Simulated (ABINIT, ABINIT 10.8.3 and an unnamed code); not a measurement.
## Excitons of MoSe2 (P6_3/mmc): kernels and approximations

Wanted: excitons and ε₂ of MoSe2 (P6_3/mmc), with cost.

Main program and level: ABINIT 10.8.3 and the unnamed code; PBE and many-body steps on it, plane waves.

The database entry behind the starting cell has ideal inner coordinates that were not refined, so it need not match the best structure at ambient conditions.

## (1) The structure

The structure is hexagonal, space group P6_3/mmc (No. 194). The conventional cell has a = 3.288 Å, b = 3.288 Å, c = 12.900 Å, α = 90.00°, β = 90.00°, γ = 120.00°. Mo has 6 Se at 2.49 Å nearest. Se has 3 Mo at 2.49 Å nearest. Farther neighbours and most contacts between anions are not listed.

The cell and positions come from the Crystallography Open Database and are kept as given unless a step says otherwise.

## (2) Empty states on the mesh, 3×3×1 mesh, 186 bands

This step: ABINIT 10.8.3; DFT, PBE, plane waves, norm-conserving pseudopotentials.

The sums over transitions need many empty states on a uniform mesh; this step solves for them.

File run.abi:

```
acell 3*1.0 Angstrom
rprim 
  3.287999999975 0.000000000006 0.000000000000
  -1.643999999993 2.847491527619 0.000000000000
  0.000000000000 0.000000000000 12.900000000000
ntypat 2
znucl 42 34
natom 6
typat 1 1 2 2 2 2
xred 
  0.333333333333 0.666666666667 0.250000000000
  0.666666666667 0.333333333333 0.750000000000
  0.333333333333 0.666666666667 0.625000000000
  0.666666666667 0.333333333333 0.125000000000
  0.333333333333 0.666666666667 0.875000000000
  0.666666666667 0.333333333333 0.375000000000
pp_dirpath "pseudos"
pseudos "Mo.upf, Se.upf"
ecut 48
ngkpt 3 3 1
nshiftk 1
shiftk 0 0 0
kptopt 1
chksymbreak 0
iscf -2
irdden 1
istwfk *1
nband 186
nbdbuf 16
tolwfr 1e-09
nstep 60
prtvol 0
indata_prefix "in"
outdata_prefix "out"
tmpdata_prefix "tmp"
```

On the command line:

```
OMP_NUM_THREADS=1 mpirun -n 8 abinit run.abi > log
```

Numbers of over 12 decimals in the logs are rounded to 6 here.

Log:

```text
.Version 10.8.3 of ABINIT. v10.8.2 released Aug 2026.

 Symmetries : space group P6_3/m m c (#194); Bravais hP (primitive hexag.)
[... echo of the input left out ...]
== DATASET  1 ==================================================================
-   mpi_nproc: 8, omp_nthreads: 1 (-1 if OMP is not activated)
-    --> not optimal distribution: autoparal keyword recommended in input file <--

--- !DatasetInfo
iteration_state: {dtset: 1, }
dimensions: {natom: 6, nkpt: 3, mband: 186, nsppol: 1, nspinor: 1, nspden: 1, mpw: 12966, }
cutoff_energies: {ecut:  48.0, pawecutdg:  -1.0, }
[...]
1.98047    1.98047    1.99553    1.99553    2.01933    2.03229    2.11768    2.11768
   2.12644    2.13361    2.13762    2.13762    2.15340    2.15341    2.16916    2.22392
   2.22960    2.24911
 prteigrs : prtvol=0 or 1, do not print more k-points.

== END DATASET(S) ==============================================================
================================================================================

 -outvars: echo values of variables after computation  --------
            nband         186
             nkpt           3
          spgroup         194
 [... the other variables as echoed above ...]

 Calculation completed.
```

It took 4.4 min on 8 MPI ranks of Arm Neoverse N1, shared host; peak memory 0.79 GiB.

Numbers from this step:

```
gap                                                           : 0.8933 eV
k of the valence top                                          : 0, 0, 0
k of the conduction bottom                                    : 0.3333, 0.3333, 0
least direct gap                                              : 1.376 eV
k points computed                                             : 3
lowest point of the top converged band, above the valence top : 42.61 eV
```

On this mesh the gap is 0.893 eV.

The density comes from a self-consistent run that is not shown.

## (3) Screening, 3×3×1 mesh, 170 bands, screening to 119.7 eV

The RPA dielectric matrix is built and inverted for each q.

This step: RPA screening on PBE, plane waves, norm-conserving pseudopotentials.

Changes to run.abi since step 2:

```diff
@@ -24,10 +24,11 @@
 chksymbreak 0
-iscf -2
-irdden 1
 istwfk *1
-nband 186
-nbdbuf 16
-tolwfr 1e-09
-nstep 60
-prtvol 0
+occopt 1
+irdwfk 1
+optdriver 3
+nband 170
+ecuteps 4.4
+inclvkb 2
+awtr 1
+symchi 1
 indata_prefix "in"
```

Log:

```text
.Version 10.8.3 of ABINIT. v10.8.2 released Aug 2026.

 Symmetries : space group P6_3/m m c (#194); Bravais hP (primitive hexag.)
[... echo of the input left out ...]
== DATASET  1 ==================================================================
-   mpi_nproc: 8, omp_nthreads: 1 (-1 if OMP is not activated)

--- !DatasetInfo
iteration_state: {dtset: 1, }
dimensions: {natom: 6, nkpt: 3, mband: 170, nsppol: 1, nspinor: 1, nspden: 1, mpw: 12966, }
cutoff_energies: {ecut:  48.0, pawecutdg:  -1.0, }
[...]
--------------------------------------------------------------------------------
[... chi0 elements left out ...]
 For q-point:  0.000010 0.000020 0.000030
  dielectric constant =  18.6714
  dielectric constant without local fields =  21.0158

  Average fulfillment of the sum rule on Im[epsilon] for q-point    1 :     37.87  [%]
[... wings left out ...]
  q-point number  2        q = ( 0.333333, 0.000000, 0.000000) [r.l.u.]
--------------------------------------------------------------------------------
[... chi0 elements left out ...]
  Average fulfillment of the sum rule on Im[epsilon] for q-point    2 :     35.88  [%]

 [... 1 further q-points ...]
```

The job ended after 2 min (8 MPI ranks; peak memory 3.3 GiB).

This step gave:

```
ε∞ with local fields, on this mesh, along the program's q direction : 18.67
the same without local fields                                       : 21.02
plasma frequency                                                    : 37.62 eV
plane waves in the screening matrix                                 : 341
```

Local fields lower ε∞ by 11 %. On a Γ-centred mesh this coarse the value itself is usually too large, while a short band sum pulls it down.

## (4) Self-energy, 3×3×1 mesh, 170 bands, screening to 119.7 eV

The self-energy is evaluated for the states that the input lists, and the levels follow from it, in one-shot runs by the linearised quasiparticle equation.

This step: G0W0 on PBE, plane waves, norm-conserving pseudopotentials.

Changes to run.abi since step 3:

```diff
@@ -27,8 +27,17 @@
 irdwfk 1
-optdriver 3
+optdriver 4
 nband 170
+gwcalctyp 0
+ecutsigx 48
+symsigma 1
+nkptgw 2
+kptgw 
+  0.0000000000 0.0000000000 0.0000000000
+  0.3333333333 0.3333333333 0.0000000000
+bdgw 
+  61 64
+  61 64
 ecuteps 4.4
-inclvkb 2
-awtr 1
-symchi 1
+irdscr 1
+ppmodel 1
 indata_prefix "in"
```

Log:

```text
.Version 10.8.3 of ABINIT. v10.8.2 released Aug 2026.

 Symmetries : space group P6_3/m m c (#194); Bravais hP (primitive hexag.)
[... echo of the input left out ...]
== DATASET  1 ==================================================================
-   mpi_nproc: 8, omp_nthreads: 1 (-1 if OMP is not activated)

--- !DatasetInfo
iteration_state: {dtset: 1, }
dimensions: {natom: 6, nkpt: 3, mband: 170, nsppol: 1, nspinor: 1, nspden: 1, mpw: 12966, }
cutoff_energies: {ecut:  48.0, pawecutdg:  -1.0, }
[...]
Band     E0 <VxcDFT>   SigX SigC(E0)      Z dSigC/dE  Sig(E)    E-E0       E
[...]
63  10.132 -17.558 -12.754  -3.578   0.781  -0.281 -16.601   0.958  11.090
       64  10.132 -17.558 -12.754  -3.578   0.781  -0.281 -16.601   0.958  11.090

== END DATASET(S) ==============================================================
================================================================================

 -outvars: echo values of variables after computation  --------
           etotal      0.0000000000E+00
            nband         170
             nkpt           3
          spgroup         194
 [... the other variables as echoed above ...]

 Calculation completed.
```

Elapsed: 21 s, on 8 MPI ranks; peak memory 2.3 GiB.

This step gave:

```yaml
g0w0_gap_on_the_points_computed: 1.477 eV
starting_gap_on_the_mesh: 0.8933 eV
k_of_the_valence_top: 0, 0, 0
k_of_the_conduction_bottom: 0.3333, 0.3333, 0
least_direct_g0w0_gap_on_the_computed_points: 1.965 eV
```

The gap on the mesh goes from 0.89 eV to 1.48 eV, a correction of +0.58 eV.

The gap opens by 0.584 eV; the next steps shift the empty bands rigidly by 0.584 eV.

## (5) Excitons

Light makes an electron and a hole together. The Bethe-Salpeter equation adds their screened attraction and their exchange, in a window of bands around the gap.

This step: Bethe-Salpeter equation on PBE with a scissors shift, plane waves, norm-conserving pseudopotentials.

Changes to run.abi since step 4:

```diff
@@ -27,17 +27,17 @@
 irdwfk 1
-optdriver 4
-nband 170
-gwcalctyp 0
-ecutsigx 48
-symsigma 1
-nkptgw 2
-kptgw 
-  0.0000000000 0.0000000000 0.0000000000
-  0.3333333333 0.3333333333 0.0000000000
-bdgw 
-  61 64
-  61 64
-ecuteps 4.4
+optdriver 99
+bs_calctype 1
+mbpt_sciss 0.584 eV
+bs_loband 51
+nband 72
+bs_exchange_term 1
+bs_coulomb_term 11
+bs_coupling 0
+bs_algorithm 1
+bs_freq_mesh 0 8 0.05 eV
+zcut 0.15 eV
+ecuteps 4
+ecutwfn 24
+inclvkb 2
 irdscr 1
-ppmodel 1
 indata_prefix "in"
```

Log:

```text
.Version 10.8.3 of ABINIT. v10.8.2 released Aug 2026.

 Symmetries : space group P6_3/m m c (#194); Bravais hP (primitive hexag.)
[... echo of the input left out ...]
== DATASET  1 ==================================================================
-   mpi_nproc: 8, omp_nthreads: 1 (-1 if OMP is not activated)

--- !DatasetInfo
iteration_state: {dtset: 1, }
dimensions: {natom: 6, nkpt: 3, mband: 72, nsppol: 1, nspinor: 1, nspden: 1, mpw: 4586, }
cutoff_energies: {ecut:  24.0, pawecutdg:  -1.0, }
electrons: {nelect:   1.24000000E+02, charge:   0.00000000E+00, occopt:   1.00000000E+00, tsmear:   1.00000000E-02, }

 Exciton: Calculation of dielectric properties by solving the Bethe-Salpeter equation
 in frequency domain and reciprocal space on a transitions basis set.
 Based on a program developed by L. Reining, V. Olevano, F. Sottile,
 S. Albrecht, and G. Onida. Incorporated in ABINIT by M. Giantomassi.

.Using double precision arithmetic ; gwpc =  8

[... cell and pseudopotentials left out ...]
--------------------------------------------------------------------------------

 ==== K-mesh for the wavefunctions ====
 Number of points in the irreducible wedge :     3
[... list of points left out ...]
 Together with 24 symmetry operations and time-reversal symmetry
 yields     9 points in the full Brillouin Zone.

 ==== Q-mesh for the screening function ====
 Number of points in the irreducible wedge :     3
[... list of points left out ...]
 Together with 24 symmetry operations and time-reversal symmetry
 yields     9 points in the full Brillouin Zone.

 vcoul_init : cutoff-mode = AUXILIARY_FUNCTION
 q-points for optical limit:   1
     1)      0.000010    0.000020    0.000030
 setmesh: FFT mesh size selected  =    20x   20x   80
          total number of points  =        32000

 ==== Fundamental parameters for the solution of the Bethe-Salpeter equation: ====
 Algorithm: Direct diagonalization.
 Dimension of the v, W matrices,  npweps  = 303
 Cutoff for the wavefunctions,    npwwfn  = 4577
 Number of k-points in the IBZ,   nkibz   = 3
 Highest empty band included,     nband   = 72
 === Spin UP ===
 Number of resonant transitions          1080
 Lowest occupied state                   51
 Highest occupied state                  62
 Lowest unoccupied state                 63
 Highest unoccupied state                72
 Minimum frequency [eV]           Emin    =   0.00
 Maximum frequency [eV]           Emax    =   8.00
 Frequency step [eV]              dE      =   0.05
 Lorentzian broadening [eV]       eta     =   0.15
 RPA L0 with KS energies and KS wavefunctions
 Scissors operator energy [eV] =          0.58
 Local fields effects (v term) included
 Excitonic effects (W term) included
 Full W_GG' included
 W is read from an external SCR file
 Resonant-only calculation (Hermitian case)

 Calculating epsilon_Macro(q-->0,w), along the following directions:
 q = (  0.856409  0.000000  0.000000) [r.l.u.]
 q = (  0.000000  0.856409  0.000000) [r.l.u.]
 q = (  0.000000  0.000000  3.879794) [r.l.u.]
 q = (  0.988896 -0.494448  0.000000) [r.l.u.]
 q = (  0.000000  0.856409  0.000000) [r.l.u.]
 q = (  0.000000  0.000000  3.879794) [r.l.u.]
 Number of electrons calculated from density =  123.1004; Expected =  124.0000
 average of density, n =  0.151035
 r_s =    1.1649
 omega_plasma =   37.4882 [eV]

. Writing resonant excitonic Hamiltonian on file out_BSR; file size=   0.01 [Gb].
 Direct diagonalization of the resonant excitonic Hamiltonian, Matrix size= 1080
. Using LAPACK sequential version.
 Excitonic eigenvalues in eV up to n=   32
   1.61888   1.62003   1.62026   1.62141   2.10013   2.10034   2.10052   2.10074
   2.57490   2.60816   2.73395   2.74504   2.74507   2.79352   2.79357   2.79787
   3.04782   3.04789   3.05093   3.05096   3.09279   3.09287   3.13104   3.14962
   3.15033   3.15205   3.16253   3.16291   3.17661   3.17703   3.21797   3.21805

 First excitonic eigenvalue=    1.62 [eV]
 Last  excitonic eigenvalue=   27.94 [eV]

 GW  direct gap       1.96  0.00 [eV]
 EXC direct gap       1.62  0.00 [eV]
 EXC binding energy   0.34  0.00 [eV]

 Excitonic eigenvalues up to the GW energy gap [eV]
  1 (  1.62  0.00)
  2 (  1.62  0.00)
  3 (  1.62  0.00)
  4 (  1.62  0.00)

 Macroscopic dielectric function:
 omega [eV] <KS_RPA_nlf>  <GW_RPA_nlf>  <BSE>
   0.0000  16.5830   0.0000  13.5519   0.0000  14.9230   0.0000
   0.0500  16.5922   0.0575  13.5557   0.0233  14.9298   0.0419
   0.1000  16.6200   0.1156  13.5671   0.0467  14.9502   0.0842
   0.1500  16.6665   0.1753  13.5863   0.0704  14.9844   0.1274
   0.2000  16.7325   0.2371  13.6132   0.0945  15.0327   0.1718
   0.2500  16.8186   0.3021  13.6481   0.1191  15.0955   0.2179
   0.3000  16.9259   0.3711  13.6912   0.1446  15.1736   0.2662
   0.3500  17.0558   0.4454  13.7428   0.1709  15.2676   0.3174
   0.4000  17.2100   0.5263  13.8030   0.1983  15.3784   0.3721
   0.4500  17.3905   0.6155  13.8724   0.2271  15.5073   0.4310

 Writing KS-RPA macroscopic dielectric function without local fields to file: out_RPA_NLF_MDF
 Writing GW-RPA macroscopic dielectric function without local fields to file: out_GW_NLF_MDF
 Writing EXC Macroscopic dielectric function to file: out_EXC_MDF

== END DATASET(S) ==============================================================
================================================================================

 -outvars: echo values of variables after computation  --------
           etotal      0.0000000000E+00
            nband          72
             nkpt           3
          spgroup         194
 [... the other variables as echoed above ...]

 Calculation completed.
```

Wall time 2.1 min (8 MPI ranks); peak memory 1.1 GiB; 17 min of CPU time.

Numbers from this step:

* direct gap of the transition levels: 1.959 eV
* transitions in the window: 1080
* first strong exciton (over a fiftieth of the strongest listed): 1.620 eV
* lowest state: 1.619 eV
* binding of the lowest state below the direct gap: 0.3406 eV
* Coulomb term of one mesh cell: 0.2130 eV

The binding is 1.6 times the screened Coulomb term of one mesh cell (0.21 eV), so it is not shown settled.

The lowest state lies at 1.619 eV, 0.341 eV under the direct gap.

Lines within 3 meV are set at the lowest of them, and the highest group, which the list may cut short, is left out. Lines of the exciton spectrum (strongest = 100):

| position (eV) | lines merged | oscillator strength, relative |
| --- | --- | --- |
| 1.619 | 4 | 100 |
| 2.100 | 4 | 1.7 |
| 2.575 | 1 | 0.0 |
| 2.608 | 1 | 2.9 |
| 2.734 | 1 | 0.0 |
| 2.745 | 2 | 0.0 |
| 2.793 | 2 | 0.0 |

The ε₂ has structure finer than the step of the table below, so its rows give means over 0.25 eV, whole bins alone (the curve runs from 0 to 7.95 eV). Peaks (eV: height): BSE 1.600: 32.6, 3.350: 34.7, 5.850: 11.2; no electron-hole interaction 2.000: 25.5, 3.700: 29.5, 6.050: 16.4, 7.100: 10.1; Kohn-Sham, no shift 1.400: 25.4, 3.100: 29.2, 5.500: 16.3, 6.500: 10.1.

Mean over the three Cartesian directions of q; broadening 0.15 eV; transition window only. Limits: finite bands, cutoff and mesh; no spin-orbit coupling; coarse k mesh; exciton not shown settled in the k mesh. Table of ε₂ by photon energy; means over each step:

| photon energy (eV) | BSE | no electron-hole interaction | Kohn-Sham, no shift |
| --- | --- | --- | --- |
| 0.25 | 0.221 | 0.120 | 0.307 |
| 0.50 | 0.503 | 0.260 | 0.731 |
| 0.75 | 0.966 | 0.449 | 1.55 |
| 1.00 | 1.97 | 0.750 | 3.93 |
| 1.25 | 5.27 | 1.34 | 14.7 |
| 1.50 | 20.9 | 2.87 | 23.0 |
| 1.75 | 20.3 | 9.46 | 9.37 |
| 2.00 | 5.93 | 23.5 | 3.98 |
| 2.25 | 3.30 | 14.2 | 4.13 |
| 2.50 | 3.47 | 4.77 | 5.03 |
| 2.75 | 5.39 | 4.01 | 9.70 |
| 3.00 | 14.0 | 4.39 | 21.6 |
| 3.25 | 28.3 | 7.99 | 23.9 |
| 3.50 | 22.4 | 16.1 | 10.4 |
| 3.75 | 8.14 | 26.7 | 6.22 |
| 4.00 | 5.34 | 14.4 | 6.09 |
| 4.25 | 6.43 | 6.73 | 9.82 |
| 4.50 | 6.61 | 5.89 | 9.64 |
| 4.75 | 5.03 | 8.45 | 10.3 |
| 5.00 | 4.99 | 9.95 | 12.0 |
| 5.25 | 4.73 | 10.2 | 14.0 |
| 5.50 | 7.62 | 11.0 | 15.3 |
| 5.75 | 10.2 | 13.8 | 9.68 |
| 6.00 | 7.63 | 15.3 | 6.26 |
| 6.25 | 3.50 | 11.6 | 6.69 |
| 6.50 | 2.73 | 7.14 | 9.13 |
| 6.75 | 3.62 | 6.10 | 5.87 |
| 7.00 | 5.14 | 8.77 | 3.81 |
| 7.25 | 4.15 | 7.02 | 2.62 |
| 7.50 | 2.42 | 4.53 | 2.77 |
| 7.75 | 2.23 | 2.82 | 3.31 |

## (6) Triplet (no exchange term)

Changes to run.abi since step 5:

```diff
@@ -30,5 +30,5 @@
 mbpt_sciss 0.584 eV
-bs_loband 51
-nband 72
-bs_exchange_term 1
+bs_loband 52
+nband 70
+bs_exchange_term 0
 bs_coulomb_term 11
@@ -36,3 +36,3 @@
 bs_algorithm 1
-bs_freq_mesh 0 8 0.05 eV
+bs_freq_mesh 0 6 0.05 eV
 zcut 0.15 eV
```

Log:

```text
.Version 10.8.3 of ABINIT. v10.8.2 released Aug 2026.

 Symmetries : space group P6_3/m m c (#194); Bravais hP (primitive hexag.)
[... echo of the input left out ...]
== DATASET  1 ==================================================================
-   mpi_nproc: 8, omp_nthreads: 1 (-1 if OMP is not activated)

--- !DatasetInfo
iteration_state: {dtset: 1, }
dimensions: {natom: 6, nkpt: 3, mband: 70, nsppol: 1, nspinor: 1, nspden: 1, mpw: 4586, }
cutoff_energies: {ecut:  24.0, pawecutdg:  -1.0, }
electrons: {nelect:   1.24000000E+02, charge:   0.00000000E+00, occopt:   1.00000000E+00, tsmear:   1.00000000E-02, }

 Exciton: Calculation of dielectric properties by solving the Bethe-Salpeter equation
 in frequency domain and reciprocal space on a transitions basis set.
 Based on a program developed by L. Reining, V. Olevano, F. Sottile,
 S. Albrecht, and G. Onida. Incorporated in ABINIT by M. Giantomassi.

.Using double precision arithmetic ; gwpc =  8

[... cell and pseudopotentials left out ...]
--------------------------------------------------------------------------------

 ==== K-mesh for the wavefunctions ====
 Number of points in the irreducible wedge :     3
[... list of points left out ...]
 Together with 24 symmetry operations and time-reversal symmetry
 yields     9 points in the full Brillouin Zone.

 ==== Q-mesh for the screening function ====
 Number of points in the irreducible wedge :     3
[... list of points left out ...]
 Together with 24 symmetry operations and time-reversal symmetry
 yields     9 points in the full Brillouin Zone.

 vcoul_init : cutoff-mode = AUXILIARY_FUNCTION
 q-points for optical limit:   1
     1)      0.000010    0.000020    0.000030
 setmesh: FFT mesh size selected  =    20x   20x   80
[...]
Number of electrons calculated from density =  123.1004; Expected =  124.0000
 average of density, n =  0.151035
 r_s =    1.1649
 omega_plasma =   37.4882 [eV]

. Writing resonant excitonic Hamiltonian on file out_BSR; file size=   0.00 [Gb].
 Direct diagonalization of the resonant excitonic Hamiltonian, Matrix size= 792
. Using LAPACK sequential version.
 Excitonic eigenvalues in eV up to n=   32
   1.49938   1.49967   1.50061   1.50091   2.09641   2.09661   2.09666   2.09686
   2.55036   2.56609   2.70341   2.71613   2.71617   2.72294   2.76432   2.76435
   2.96538   2.96587   2.96959   2.99071   2.99101   3.03681   3.05317   3.05321
   3.07336   3.07361   3.09055   3.09104   3.12883   3.12983   3.15015   3.15627

 First excitonic eigenvalue=    1.50 [eV]
 Last  excitonic eigenvalue=    9.70 [eV]

 GW  direct gap       1.96  0.00 [eV]
 EXC direct gap       1.50  0.00 [eV]
 EXC binding energy   0.46  0.00 [eV]

 Excitonic eigenvalues up to the GW energy gap [eV]
  1 (  1.50  0.00)
  2 (  1.50  0.00)
  3 (  1.50  0.00)
  4 (  1.50  0.00)

 Macroscopic dielectric function:
 omega [eV] <KS_RPA_nlf>  <GW_RPA_nlf>  <BSE>
   0.0000  15.8828   0.0000  12.8977   0.0000  16.1099   0.0000
   0.0500  15.8920   0.0573  12.9015   0.0231  16.1188   0.0554
   0.1000  15.9197   0.1153  12.9128   0.0464  16.1456   0.1115
[...]
0.4000  16.5081   0.5251  13.1475   0.1973  16.7136   0.5015
   0.4500  16.6882   0.6141  13.2165   0.2259  16.8863   0.5843

 Writing KS-RPA macroscopic dielectric function without local fields to file: out_RPA_NLF_MDF
 Writing GW-RPA macroscopic dielectric function without local fields to file: out_GW_NLF_MDF
 Writing EXC Macroscopic dielectric function to file: out_EXC_MDF

== END DATASET(S) ==============================================================
================================================================================

 -outvars: echo values of variables after computation  --------
           etotal      0.0000000000E+00
            nband          70
             nkpt           3
          spgroup         194
 [... the other variables as echoed above ...]

 Calculation completed.
```

Run time: 79 s. Hardware: 8 MPI ranks; peak memory 1.1 GiB.

The lowest triplet lies at 1.499 eV; without spin-orbit coupling triplets are dark, so no spectrum is read.

[end of part 1 of 3]

[Paths, hosts, dates, memory and timing lines, banners, echoed tables and standing remarks are left out of the program output.]

[Logs are printed without paths, hosts, clocks, repeated set-up lines and the standing remarks that a program may print on its own settings, such as how far it seeks lower states.]

[Runs of the session that timed out or met a known fault of the program may be left out.]

[Hosts, paths, dates, database ids (printed as entryN), source tags and the programs' standing remarks are cut or masked in the printed files.]

[G0W0 gaps are taken among the corrected bands and points alone; a level outside them can change the order at an edge.]

[Where the unnamed code stands beside ABINIT at settings called matched, ABINIT's density can come from a denser mesh and the files from another edition; pairs whose starting gaps differed by over 0.03 eV were left out, so agreement reads better than it is.]
